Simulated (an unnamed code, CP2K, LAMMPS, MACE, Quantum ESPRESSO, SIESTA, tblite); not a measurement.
**Bulk modulus of amorphous 32Ga2O3-68GeO2 (mol %) (69 atoms) across programs**

How stiff is amorphous 32Ga2O3-68GeO2 (mol %) (69 atoms) under an even change of volume, and do other programs and learned potentials give the same pressure and slope as plane waves?

Results are calculated, not measured.

### 1. The structure

The cell holds 69 atoms (12 Ga, 13 Ge and 44 O), with edges of 9.78, 9.78 and 9.78 Å. Recipe: 69 atoms (12 Fe, 13 Ge, 44 O) placed at random at 4.19 g/cm³, melted at 5000 K for 10 ps at fixed volume with the Morse and Coulomb pair potential with partial charges (Pedone, Malavasi, Menziani, Cormack and Segre, J. Phys. Chem. B 110, 11780 (2006)). Quenched from 5000 K to 300 K at 20 K/ps and fixed volume, held 5 ps, then minimised at fixed cell. Then Fe was replaced by Ga and the cell scaled by 1.006 (the potential has no terms for the new elements, so the cell is a start for a DFT relaxation). Then the atoms were relaxed with MACE MP-0b3 medium in the fixed cell.

Bonds by pair of elements; cutoffs follow the first minimum of g(r), held within bounds set by covalent radii, and pairs that aren't listed don't count as bonded:

| pair A-B | cutoff (Å) | bonds | mean length (Å) | spread (Å) | shortest (Å) | B about A | A about B |
| --- | --- | --- | --- | --- | --- | --- | --- |
| O-Ge | 2.27 | 54 | 1.80 | 0.062 | 1.70 | 1.23 | 4.15 |
| O-Ga | 2.38 | 56 | 1.97 | 0.109 | 1.78 | 1.27 | 4.67 |

### 2. The reference input

Quantum ESPRESSO 7.5: Kohn-Sham DFT, PBE, SSSP efficiency 1.3.0 pseudopotentials, plane waves. Its input, pw.in, for the unchanged cell:

```
&control
  calculation = 'scf'
  pseudo_dir = './pseudo'
  outdir = './tmp'
  disk_io = 'none'
  tprnfor = .true.
  tstress = .true.
/
&system
  ibrav = 0
  nat = 69
  ntyp = 3
  ecutwfc = 70
  ecutrho = 560
  nosym = .true.
  occupations = 'smearing'
  smearing = 'fd'
  degauss = 0.003675
/
&electrons
  conv_thr = 3.5e-07
  electron_maxstep = 100
  mixing_beta = 0.4
  mixing_mode = 'plain'
  diagonalization = 'david'
/
ATOMIC_SPECIES
Ga 69.723 Ga.upf
Ge 72.630 Ge.upf
O 15.999 O.upf
CELL_PARAMETERS angstrom
9.77983 0.00000 0.00000
0.00000 9.77983 0.00000
0.00000 0.00000 9.77983
ATOMIC_POSITIONS crystal
Ga 0.94852 0.93971 0.31756
Ga 0.84829 0.93473 0.83899
Ga 0.60126 0.64850 0.76917
Ga 0.31234 0.17780 0.47323
[... 63 atom lines left out ...]
O 0.94379 0.04740 0.98088
O 0.01090 0.53126 0.66237
K_POINTS gamma
```

```console
$ OMP_NUM_THREADS=1 pw.x -in pw.in > output.txt
```

Elapsed: 12 min, on 1 MPI rank of Intel Xeon 6975P-C (Granite Rapids), shared host; peak memory 3.2 GiB.

It converged with an r.m.s. force component of 0.076 eV/Å and a pressure of -3.1 GPa.

### 3. Levels of theory

Every level solves the same cells as single points. CPU time is summed over a level's finished runs, on a host shared with the other runs, so it is rough; the force column is the median over cells of the r.m.s. difference of force components from the reference.

| level | basis or training data | k-points | runs finished | CPU time | peak memory (GiB) | force difference (meV/Å) |
| --- | --- | --- | --- | --- | --- | --- |
| QE, PBE | plane waves, SSSP efficiency, 70/560 Ry | Γ | 3 of 3 | 35 min | 3.3 | reference |
| CP2K double zeta, PBE | DZVP-MOLOPT-SR, GTH-PBE potentials, 800 Ry | Γ | 3 of 3 | - | - | 61 |
| SIESTA DZP, PBE | DZP orbitals, shift 0.01 Ry, mesh 500 Ry | Γ | 3 of 3 | - | - | 340 |
| tblite GFN1-xTB | tight binding with its own dispersion term | Γ | 3 of 3 | - | - | 381 |
| MACE MP-0b3 medium | trained on PBE(+U) plane-wave data | - | 3 of 3 | - | - | 73 |
| MACE MPA-0 medium | trained on PBE(+U) plane-wave data | - | 3 of 3 | - | - | 75 |

The reference's own r.m.s. force component runs from 75 to 77 meV/Å over these cells. MACE MP-0b3 medium relaxed the atoms, so in the cells that it relaxed its own forces are small, and its entry isn't an independent test there.

### 4. Pressure against volume

The cell is scaled evenly, and at each volume MACE MP-0b3 medium relaxes the atoms again before the single points. The unchanged volume is 13.556 Å³ an atom. Pressures in GPa:

| level | -3 % | 0 | +3 % |
| --- | --- | --- | --- |
| QE, PBE | -1.77 | -3.06 | -3.52 |
| CP2K double zeta, PBE | 0.00 | -1.34 | -1.83 |
| SIESTA DZP, PBE | 3.40 | 1.90 | 1.36 |
| tblite GFN1-xTB | -1.96 | -3.10 | -3.60 |
| MACE MP-0b3 medium | -1.95 | -3.15 | -3.62 |
| MACE MPA-0 medium | -1.65 | -2.84 | -3.26 |

Energy less that of the unchanged cell at the same level, in meV an atom:

| level | -3 % | +3 % |
| --- | --- | --- |
| QE, PBE | -6.08 | 7.42 |
| CP2K double zeta, PBE | -5.69 | 7.87 |
| SIESTA DZP, PBE | -8.55 | 11.01 |
| tblite GFN1-xTB | 4.71 | -3.80 |
| MACE MP-0b3 medium | -6.69 | 7.91 |
| MACE MPA-0 medium | -6.38 | 7.71 |

### 5. Moduli

From the three volumes nearest the unchanged one: B from the slope of pressure against ln V and from the curvature of the energy, the pressure that the slope of the energy implies, and the volume change at which the printed pressure crosses zero (a dash if it doesn't within the range).

| level | B from pressures (GPa) | B from energies (GPa) | printed pressure (GPa) | pressure from energies (GPa) | zero pressure at (%) |
| --- | --- | --- | --- | --- | --- |
| QE, PBE | 29.3 | 17.6 | -3.06 | -2.66 | - |
| CP2K double zeta, PBE | 30.5 | 28.5 | -1.34 | -2.67 | -3.0 |
| SIESTA DZP, PBE | 34.0 | 32.3 | 1.90 | -3.85 | - |
| tblite GFN1-xTB | 27.4 | 12.0 | -3.10 | 1.68 | - |
| MACE MP-0b3 medium | 27.8 | 16.1 | -3.15 | -2.87 | - |
| MACE MPA-0 medium | 26.9 | 17.4 | -2.84 | -2.78 | - |

As a check by hand on the reference: from -3 to +3 % the pressure falls by 1.75 GPa while ln V grows by 0.0600, a ratio of 29.2 GPa.

Gap between the highest filled and the lowest empty level on the runs' k-points, in eV:

| level | -3 % | 0 | +3 % |
| --- | --- | --- | --- |
| QE, PBE | 1.44 | 1.32 | 1.18 |
| CP2K double zeta, PBE | 1.38 | 1.25 | 1.12 |
| SIESTA DZP, PBE | 1.30 | 1.17 | 1.06 |

### 6. Outcome

The plane-wave reference (PBE) gives a bulk modulus of 29.3 GPa from its pressures, at a volume where its pressure is -3.06 GPa, and the pressure stays negative over the whole range. Other programs at PBE: CP2K double zeta, PBE 30.5 GPa (+4 %) and SIESTA DZP, PBE 34.0 GPa (+16 %); their pressures lie +1.72 to +4.95 GPa from the reference's. Learned potentials: MACE MP-0b3 medium 27.8 GPa (-5 %) and MACE MPA-0 medium 26.9 GPa (-8 %); their pressures lie -0.10 to +0.21 GPa from the reference's.

Tight binding: tblite GFN1-xTB 27.4 GPa (-6 %); its pressure lies -0.04 GPa from the reference's. The moduli are read at one volume but at unlike pressures, and a cell under tension is as a rule softer than one under compression. Moduli from the energies run from 12 to 32 GPa and part from those from pressures by as much as -56 % (tblite GFN1-xTB); they rest on small differences of energy, and for levels other than MACE MP-0b3 medium they hold the work of leftover forces. Printed pressure and the slope of the energy part noticeably for CP2K double zeta, PBE, SIESTA DZP, PBE and tblite GFN1-xTB; the atoms move along a path that isn't these levels' own, so their forces do work along it, and an error in the stress can't be told from that. The reference's gap falls as the cell grows, from 1.44 eV at -3 % to 1.18 eV at +3 %.

Caveats: The atoms follow MACE MP-0b3 medium, not each level's own minimum, so these moduli only approach relaxed ones and hang on that choice. Three points at finite strain give rough moduli, at the given volume rather than at zero pressure. Pressures at a fixed plane-wave cutoff or in a small atom-centred basis hold some basis error. The quench rate of 20 K/ps is many orders above laboratory rates, so the cell is likely richer in defects and strain than a real sample. The reference samples only Γ, in a cell whose shortest periodic width is 10 Å. The reference isn't exact: its cutoffs and mesh weren't converged further here. SIESTA's automatically made basis is far from complete, and its potentials were converted by us (checked for H, C, O, Si, Ge and Ca alone). Spin–orbit coupling is left out. Where levels are smeared, the DFT runs use Fermi–Dirac occupations at 580 K (0.05 eV), and energies are free energies.

[Logs are printed without paths, hosts, clocks, repeated set-up lines and the standing remarks that a program may print on its own settings, such as how far it seeks lower states.]

[Hosts, paths, dates, database ids (printed as entryN), source tags and the programs' standing remarks are cut or masked in the printed files.]
